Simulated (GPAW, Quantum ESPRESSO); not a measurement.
## KTaO3 (Pm-3m): the O K absorption edge

Aim: the O K edge of KTaO3 (Pm-3m) by two routes, a Lanczos recursion (XSpectra) and a sum over empty bands (GPAW), to see which features are robust.

Program: Quantum ESPRESSO 7.5. Level of theory: core-hole supercells, plane-wave PAW PBE, without spin-orbit coupling (first program; GPAW 26.7.0 follows as the second). Results are calculated unless marked as measured.

An experiment to compare with: “Oxygen vacancy induced electronic structure modification of KTaO$_3$” (2020, arxiv:2005.13281). Oxygen vacancies were introduced into KTaO3 single crystals by annealing in a reducing atmosphere, and the resulting metallic state was studied by transport, photoluminescence and O K-edge X-ray absorption. The spectra were compared with first-principles calculations of isolated and clustered vacancies to identify a mid-gap defect state. It reports O K-edge features by XAS, total fluorescence yield on pristine single crystal; the values are set beside the results at the end.

## Step 1: The structure

The structure is cubic, space group Pm-3m (No. 221). The conventional cell has a = 3.988 Å, b = 3.988 Å, c = 3.988 Å, α = 90.00°, β = 90.00°, γ = 90.00°. Ta has 6 O at 1.99 Å nearest. Nearest to K lie 12 O at 2.82 Å. Nearest to O lie 2 Ta at 1.99 Å and 4 K at 2.82 Å. Farther neighbours and most contacts between anions are not listed.

Coordinates:

```cif
data_structure
_symmetry_space_group_name_H-M 'P 1'
_symmetry_Int_Tables_number 1
_cell_length_a 3.9883
_cell_length_b 3.9883
_cell_length_c 3.9883
_cell_angle_alpha 90.000
_cell_angle_beta 90.000
_cell_angle_gamma 90.000
_cell_volume 63.44
loop_
_atom_site_label
_atom_site_type_symbol
_atom_site_fract_x
_atom_site_fract_y
_atom_site_fract_z
_atom_site_occupancy
Ta1 Ta 0.00000 0.00000 0.00000 1
K2 K 0.50000 0.50000 0.50000 1
O3 O 0.00000 0.00000 0.50000 1
O4 O 0.00000 0.50000 0.00000 1
O5 O 0.50000 0.00000 0.00000 1
```

## Step 2: Ground state of the crystal (Quantum ESPRESSO)

The ground state comes first: it tells whether the system has a gap, which decides how the excited electron is treated.

The input, scf.in:

```
&control
   calculation='scf', prefix='x', pseudo_dir='../pp', outdir='tmp', tprnfor=.true.
/
&system
   ibrav=0, nat=5, ntyp=4, nbnd=24
   ecutwfc=50, ecutrho=360
   occupations='smearing', smearing='mv', degauss=0.015
/
&electrons
   conv_thr=5.0e-08, electron_maxstep=120
   mixing_beta=0.5
/
ATOMIC_SPECIES
Ta 1.0 Ta.pbe-spn-kjpaw.UPF
K 1.0 K.pbe-spn-kjpaw.UPF
O3 1.0 O.pbe-n-kjpaw.UPF
O 1.0 O.pbe-n-kjpaw.UPF
CELL_PARAMETERS angstrom
  3.98830000 0.00000000 0.00000000
  0.00000000 3.98830000 0.00000000
  0.00000000 0.00000000 3.98830000
ATOMIC_POSITIONS crystal
Ta   0.00000000 0.00000000 0.00000000
K    0.50000000 0.50000000 0.50000000
O3   0.00000000 0.00000000 0.50000000
O    0.00000000 0.50000000 0.00000000
O    0.50000000 0.00000000 0.00000000
K_POINTS automatic
7 7 7 0 0 0
```

The input, Ta.pbe-spn-kjpaw.ld1.in:

```
&input
   title='Ta', zed=73., rel=1, iswitch=3, dft='PBE',
   config='[Xe] 4f14 6s2 6p0 5d3'
/
&inputp
   file_pseudopw='Ta.pbe-spn-kjpaw.UPF', author='',
   lpaw=.true.,
   pseudotype=3,
   lloc=-1,
   rcloc=2.3,
   which_augfun='PSQ',
   rmatch_augfun_nc=.true.,
   nlcc=.true.,
   new_core_ps=.true.,
   rcore=1.2,
   tm=.true.,
   lgipaw_reconstruction=.true., use_paw_as_gipaw=.true.
/
6
5S  1  0  2.00  0.00  1.00  1.50  0.0
6S  2  0  2.00  0.00  1.00  1.50  0.0
5P  2  1  6.00  0.00  1.10  1.40  0.0
6P  3  1  0.00 -2.40  1.10  1.40  0.0
5D  3  2  3.00  0.00  1.50  1.80  0.0
5D  3  2  0.00  0.05  1.50  1.80  0.0
```

The input, K.pbe-spn-kjpaw.ld1.in:

```
&input
   title='K', zed=19., rel=1, iswitch=3, dft='PBE',
   config='[Ar] 4s1 4p0 3d-1'
/
&inputp
   file_pseudopw='K.pbe-spn-kjpaw.UPF', author='',
   lpaw=.true.,
   pseudotype=3,
   lloc=-1,
   rcloc=1.5,
   which_augfun='PSQ',
   rmatch_augfun_nc=.true.,
   nlcc=.true.,
   new_core_ps=.true.,
   rcore=1.0,
   tm=.true.,
   lgipaw_reconstruction=.true., use_paw_as_gipaw=.true.
/
6
3S  1  0  2.00  0.00  1.20  1.30  0.0
4S  2  0  1.00  0.00  1.20  1.30  0.0
3P  2  1  6.00  0.00  1.40  1.60  0.0
4P  3  1  0.00  0.00  1.40  1.60  0.0
3D  3  2  0.00  0.05  1.20  1.70  0.0
3D  3  2  0.00  1.00  1.20  1.70  0.0
```

The input, O.pbe-n-kjpaw.ld1.in:

```
&input
   title='O', zed=8., rel=1, iswitch=3, dft='PBE',
   config='[He] 2s2 2p4'
/
&inputp
   file_pseudopw='O.pbe-n-kjpaw.UPF', author='',
   lpaw=.true.,
   pseudotype=3,
   lloc=-1,
   rcloc=1.1,
   which_augfun='PSQ',
   rmatch_augfun_nc=.true.,
   nlcc=.true.,
   new_core_ps=.true.,
   rcore=0.7,
   tm=.true.,
   lgipaw_reconstruction=.true., use_paw_as_gipaw=.true.
/
4
2S  1  0  2.00  0.00  1.00  1.30  0.0
2S  1  0  0.00  1.00  1.00  1.30  0.0
2P  2  1  4.00  0.00  0.90  1.35  0.0
2P  2  1  0.00  0.05  0.90  1.35  0.0
```

The run is started by

```
> OMP_NUM_THREADS=1 mpirun --oversubscribe --bind-to none -np 4 pw.x -nk 4 -in scf.in > scf.out
```

Log:

```text
     [... banner and references ...]
using ibrav=0 with symmetry is DISCOURAGED, use correct ibrav instead

     G-vector sticks info
     --------------------

     Using Slab Decomposition

     bravais-lattice index     =            0
     lattice parameter (alat)  =       7.5368  a.u.
     unit-cell volume          =     428.1146 (a.u.)^3
     number of atoms/cell      =            5
     number of atomic types    =            4
     number of electrons       =        40.00
     number of Kohn-Sham states=           24
     kinetic-energy cutoff     =      50.0000  Ry
     charge density cutoff     =     360.0000  Ry
     scf convergence threshold =      5.0E-08
     mixing beta               =       0.5000
     number of iterations used =            8  plain     mixing
     Exchange-correlation= SLA  PW   PBX  PBC
                           (   1   4   3   4   0   0   0)

     celldm(1)=   7.536795  celldm(2)=   0.000000  celldm(3)=   0.000000
     celldm(4)=   0.000000  celldm(5)=   0.000000  celldm(6)=   0.000000

     crystal axes: (cart. coord. in units of alat)
               a(1) = (   1.000000   0.000000   0.000000 )
               a(2) = (   0.000000   1.000000   0.000000 )
               a(3) = (   0.000000   0.000000   1.000000 )

     reciprocal axes: (cart. coord. in units 2 pi/alat)
               b(1) = (  1.000000  0.000000  0.000000 )
               b(2) = (  0.000000  1.000000  0.000000 )
               b(3) = (  0.000000  0.000000  1.000000 )

     PseudoPot. #1 for Ta:     Pseudo is Projector augmented-wave + core cor, Zval = 13.0

     ../pp/K.pbe-spn-kjpaw.UPF
     Pseudo is Projector augmented-wave + core cor, Zval =  9.0
     Shape of augmentation charge: PSQ
     Using radial grid of 1165 points,  6 beta functions with:
                l(1) =   0
                l(2) =   0
                l(3) =   1
                l(4) =   1
                l(5) =   2
[...]
Q(r) pseudized with 0 coefficients

     ../pp/O.pbe-n-kjpaw.UPF
     Pseudo is Projector augmented-wave + core cor, Zval =  6.0
     Shape of augmentation charge: PSQ
     Using radial grid of 1095 points,  4 beta functions with:
[...]
Q(r) pseudized with 0 coefficients

     ../pp/O.pbe-n-kjpaw.UPF
     Pseudo is Projector augmented-wave + core cor, Zval =  6.0
     Shape of augmentation charge: PSQ
     Using radial grid of 1095 points,  4 beta functions with:
[...]
l(2) =   0
                l(3) =   1
                l(4) =   1
     Q(r) pseudized with 0 coefficients

     atomic species   valence    mass     pseudopotential
     Ta               13.00     1.00000     Ta( 1.00)
     K                 9.00     1.00000     K ( 1.00)
     O3                6.00     1.00000     O ( 1.00)
     O                 6.00     1.00000     O ( 1.00)

     16 Sym. Ops., with inversion, found

   Cartesian axes

     site n.     atom                  positions (alat units)
         1        Ta     tau(   1) = (   0.0000000   0.0000000   0.0000000  )
         2        K      tau(   2) = (   0.5000000   0.5000000   0.5000000  )
         3        O3     tau(   3) = (   0.0000000   0.0000000   0.5000000  )
         4        O      tau(   4) = (   0.0000000   0.5000000   0.0000000  )
         5        O      tau(   5) = (   0.5000000   0.0000000   0.0000000  )

     number of k points=    40  Marzari-Vanderbilt smearing, width (Ry)=  0.0150
                       cart. coord. in units 2pi/alat
        k(    1) = (   0.0000000   0.0000000   0.0000000), wk =   0.0058309
        k(    2) = (   0.0000000   0.0000000   0.1428571), wk =   0.0116618
        k(    3) = (   0.0000000   0.0000000   0.2857143), wk =   0.0116618
        k(    4) = (   0.0000000   0.0000000   0.4285714), wk =   0.0116618
        k(    5) = (   0.0000000   0.1428571   0.1428571), wk =   0.0466472
[...]
Davidson diagonalization with overlap
     ethr =  1.00E-02,  avg # of iterations =  2.0

     total energy              =    -964.81514842 Ry
     estimated scf accuracy    <       1.95843207 Ry

     iteration #  2     ecut=    50.00 Ry     beta= 0.50
     Davidson diagonalization with overlap
     ethr =  4.90E-03,  avg # of iterations =  4.9

     total energy              =    -965.40256253 Ry
     estimated scf accuracy    <       1.33434039 Ry

     iteration #  3     ecut=    50.00 Ry     beta= 0.50
     Davidson diagonalization with overlap
     ethr =  3.34E-03,  avg # of iterations =  1.8

     total energy              =    -965.65763216 Ry
     estimated scf accuracy    <       0.03918835 Ry

     iteration #  4     ecut=    50.00 Ry     beta= 0.50
     Davidson diagonalization with overlap
     ethr =  9.80E-05,  avg # of iterations =  7.5

     total energy              =    -965.70314272 Ry
     estimated scf accuracy    <       0.01764983 Ry

     iteration #  5     ecut=    50.00 Ry     beta= 0.50
     Davidson diagonalization with overlap
     ethr =  4.41E-05,  avg # of iterations =  7.8

     total energy              =    -965.70819884 Ry
     estimated scf accuracy    <       0.01232688 Ry

[...]
total energy              =    -965.70877956 Ry
[...]
iteration # 10     ecut=    50.00 Ry     beta= 0.50
     Davidson diagonalization with overlap
     ethr =  3.84E-08,  avg # of iterations =  6.1

     total energy              =    -965.70879171 Ry
     estimated scf accuracy    <       0.00000999 Ry

     iteration # 11     ecut=    50.00 Ry     beta= 0.50
     Davidson diagonalization with overlap
     ethr =  2.50E-08,  avg # of iterations =  1.5

     total energy              =    -965.70879229 Ry
     estimated scf accuracy    <       0.00000130 Ry

     iteration # 12     ecut=    50.00 Ry     beta= 0.50
     Davidson diagonalization with overlap
     ethr =  3.25E-09,  avg # of iterations =  5.2

     End of self-consistent calculation

          k = 0.0000 0.0000 0.0000 (  2517 PWs)   bands (ev):

   -58.8200 -25.2815 -25.2815 -25.2815 -18.5088  -8.7337  -8.0330  -8.0330
    -2.0584  -2.0584  -2.0584   6.3855   6.3855   6.3855   7.7251   7.7251
     7.7251   8.1296   8.1296   8.1296  11.0236  11.0236  11.0236  15.4363

          k = 0.0000 0.0000 0.1429 (  2553 PWs)   bands (ev):

   -58.8200 -25.2988 -25.2808 -25.2808 -18.5036  -8.6785  -8.0287  -7.9246
    -2.0512  -2.0512  -2.0315   5.8911   6.3629   6.3629   7.4283   7.4283
[...]
k = 0.0000 0.0000 0.2857 (  2553 PWs)   bands (ev):

[...]
k = 0.0000 0.0000 0.4286 (  2557 PWs)   bands (ev):

[...]
k = 0.0000 0.1429 0.1429 (  2556 PWs)   bands (ev):

[...]
k = 0.4286 0.4286 0.1429 (  2542 PWs)   bands (ev):

[...]
k = 0.2857 0.4286 0.2857 (  2552 PWs)   bands (ev):

[...]
k = 0.4286 0.4286 0.2857 (  2551 PWs)   bands (ev):

   -58.8186 -25.3610 -25.3609 -25.3296 -18.4590  -7.6279  -7.2219  -7.2003
    -2.2207  -2.2063  -2.1288   3.4995   3.5838   4.6672   4.7370   5.2253
     5.2380   8.3424   8.3656   8.7112  14.4726  14.4999  15.0530  18.0397

     the Fermi energy is     9.9197 ev

!    total energy              =    -965.70879289 Ry
     total all-electron energy =    -32866.194685 Ry
     estimated scf accuracy    <       0.00000005 Ry
     smearing contrib. (-TS)   =       0.00000000 Ry
     internal energy E=F+TS    =    -965.70879289 Ry

     The total energy is F=E-TS. E is the sum of the following terms:
     one-electron contribution =     -66.74867865 Ry
     hartree contribution      =      56.96620526 Ry
     xc contribution           =     -74.54815631 Ry
     ewald contribution        =    -207.36447283 Ry
     one-center paw contrib.   =    -674.01369036 Ry

     convergence has been achieved in  12 iterations

     Forces acting on atoms (cartesian axes, Ry/au):

     atom    1 type  1   force =     0.00000000    0.00000000    0.00000000
     atom    2 type  2   force =     0.00000000    0.00000000    0.00000000
     atom    3 type  3   force =     0.00000000    0.00000000    0.00000000
     atom    4 type  4   force =     0.00000000    0.00000000    0.00000000
     atom    5 type  4   force =     0.00000000    0.00000000    0.00000000

     Total force =     0.000000     Total SCF correction =     0.000000

     XML data file, charge density, pseudopotentials, collected wavefunctions

=------------------------------------------------------------------------------=
   JOB DONE.
=------------------------------------------------------------------------------=
```

It took 23 s on 4 MPI ranks of Arm Neoverse V1, shared host; peak memory 0.13 GiB.

Absorbing atoms carry a label of their own (element plus a letter or digit), as the spectrum program needs them as separate species.

The mesh shows a gap of 2.28 eV, so the hole is first treated in a charged cell, without the excited electron.

## Step 3: Spectrum without a core hole, O atom 3 (Quantum ESPRESSO)

Without a hole the spectrum is the empty density of states of the right symmetry on the absorber, weighted by matrix elements. It needs only the small cell and serves as the baseline.

The absorber has 2 Ta at 1.99 Å (linear, site symmetry 4/mmm).

The input, xspectra.in:

```
&input_xspectra
   calculation='xanes_dipole', edge='K'
   prefix='x', outdir='tmp', xiabs=3, xe0=9.8831
   xonly_plot=.false., x_save_file='xanes.sav'
   xniter=3000, xcheck_conv=20, xerror=0.005
   xcoordcrys=.false., xepsilon(1)=1, xepsilon(2)=0, xepsilon(3)=0
/
&plot
   xnepoint=413, xemin=-10, xemax=45, terminator=.true., cut_occ_states=.true.
   xgamma=0.4
/
&pseudos
   filecore='../O.wfc'
/
&cut_occ
   cut_desmooth=0.1, cut_stepl=0.05, cut_stepu=0.05, cut_ierror=1e-5
/
6 6 6 0 0 0
```

The run is started by

```
> OMP_NUM_THREADS=1 mpirun --oversubscribe --bind-to none -np 4 xspectra.x -nk 4 -in xspectra.in > xspectra.out
```

Log:

```text
     [... banner and references ...]
Reading input_file

     calculation: xanes_dipole

     xepsilon  [cartesian coordinates]:   1.000000   0.000000   0.000000

     xonly_plot: FALSE
        => complete calculation: Lanczos + spectrum plot

     filecore (core-wavefunction file): ../O.wfc

     main plot parameters:
        cut_occ_states: TRUE
        gamma_mode:  constant
        -> using xgamma [eV]:  0.40
        xemin [eV]: -10.00
        xemax [eV]:  45.00
        xnepoint:  413
        xe0 [eV]:   9.883100 (energy zero read in input file)

[...]
Results of STEP 1 successfully written in x_save_file
     x_save_file name:
     ->  xanes.sav
     x_save_file version:  2

     ... End STEP 1 ...

     ... Begin STEP 2 ...

     The spectrum is calculated using the following parameters:
        xe0 [eV]:    9.8831
        the occupied states are elimintate from the spectrum
        xemin [eV]: -10.00
        xemax [eV]:  45.00
        xnepoint:  413
        constant broadening parameter [eV]:    0.400
        Core level energy [eV]:  -543.1
         (from electron binding energy of neutral atoms in X-ray data booklet)

     Cross-section successfully written in xanes.dat

     ... End STEP 2 ...

                                END JOB XSpectra
```

Run time: 53 s. Hardware: 4 MPI ranks; peak memory 0.11 GiB; 3.5 min of CPU time.

The O K spectrum, O atom 3, no core hole (energy from the lowest empty level; intensity scaled to a mean of 1 over the first 20 eV; the points at xe0, where the cut of filled states can leave a spike, are interpolated):

```
E (eV)  intensity
  -2.0       0.04
  -1.0       0.07
   0.0       0.15
   1.0       0.51
   2.0       1.02
   3.0       1.56
   4.0       0.78
   5.0       0.36
   6.0       0.69
   7.0       1.19
   8.0       1.72
   9.0       2.33
  10.0       1.44
  11.0       0.92
  12.0       1.18
  13.0       1.64
  14.0       1.61
  15.0       0.87
  16.0       0.44
  17.0       0.39
  18.0       0.40
  19.0       0.62
  20.0       0.80
  21.0       1.25
  22.0       0.97
  23.0       0.59
  24.0       0.35
  25.0       0.22
  26.0       0.27
  27.0       0.29
  28.0       0.60
  29.0       0.64
  30.0       0.66
  31.0       0.59
  32.0       0.86
```

Main maxima below 24 eV (height): 2.5 eV (1.60), 9.2 eV (2.35), 11.7 eV (1.30), 13.3 eV (1.85) and 20.9 eV (1.26). A K edge sees empty p states; the first features are O p mixed into the empty d states of the Ta neighbours, and the broad ones above probably into the cations' higher empty bands.

## Step 4: Another broadening

The final state's lifetime shortens with energy, so measured features broaden above the edge; the saved Lanczos coefficients are redrawn with a width that grows.

The input, xspectra_plot.in:

```
&input_xspectra
   calculation='xanes_dipole', edge='K'
   prefix='x', outdir='tmp', xiabs=3, xe0=9.8831
   xonly_plot=.true., x_save_file='xanes.sav'
   xniter=3000, xcheck_conv=20, xerror=0.005
   xcoordcrys=.false., xepsilon(1)=1, xepsilon(2)=0, xepsilon(3)=0
/
&plot
   xnepoint=413, xemin=-10, xemax=45, terminator=.true., cut_occ_states=.true.
   gamma_mode='variable', gamma_energy(1)=4, gamma_energy(2)=25, gamma_value(1)=0.3, gamma_value(2)=2.5
/
&pseudos
   filecore='../O.wfc'
/
&cut_occ
   cut_desmooth=0.1, cut_stepl=0.05, cut_stepu=0.05, cut_ierror=1e-5
/
6 6 6 0 0 0
```

The run is started by

```
> OMP_NUM_THREADS=1 xspectra.x -in xspectra_plot.in > xspectra_plot.out
```

Log:

```text
     [... banner and references ...]
Reading input_file
     -------------------------------------------------------------------------

     calculation: xanes_dipole

     xonly_plot: TRUE
        => only the spectrum plot

     main plot parameters:
        cut_occ_states: TRUE
        gamma_mode:  variable
        -> first, constant up to point ( 4.00, 0.30) [eV]
        -> then, linear up to point (25.00, 2.50) [eV]
        -> finally, constant up to xemax
        xemin [eV]: -10.00
        xemax [eV]:  45.00
        xnepoint:  413
[...]
xemin [eV]: -10.00
        xemax [eV]:  45.00
        xnepoint:  413
        energy-dependent broadening parameter:
         -> first, constant up to point ( 4.00, 0.30) [eV]
         -> then, linear up to point (25.00, 2.50) [eV]
         -> finally, constant up to xemax
        Core level energy [eV]:  -543.1
         (from electron binding energy of neutral atoms in X-ray data booklet)

     Cross-section successfully written in xanes.dat

     -------------------------------------------------------------------------
                                END JOB XSpectra
     -------------------------------------------------------------------------
[key lines of the parts left out:]
Fermi level [eV]:   8.7427
```

Wall time 4.8 s (1 MPI rank); peak memory 0.04 GiB.

With a Lorentzian half width 0.3 eV up to 4 eV, rising linearly to 2.5 eV at 25 eV (counted from xe0, 1.1 eV below the zero used here), the maxima are 2.5 eV (1.82), 3.0 eV (1.70), 9.0 eV (1.74), 13.2 eV (1.27) and 20.8 eV (0.77).

[end of part 1 of 6]

[Banner, clock and machine lines of the logs are left out without a mark of their own.]

[Logs are printed without paths, hosts, clocks, repeated set-up lines and the standing remarks that a program may print on its own settings, such as how far it seeks lower states.]

[Hosts, paths, dates, database ids (printed as entryN), source tags and the programs' standing remarks are cut or masked in the printed files.]

[Lists of maxima count a maximum above −3 eV only where it reaches 4 % of the highest in the window and stands out from its surroundings by 2 % of it (1.5 % where it reaches 55 %); shoulders and weaker maxima are passed over, and of the rest the first, up to two pre-edge ones and the few strongest are named.]
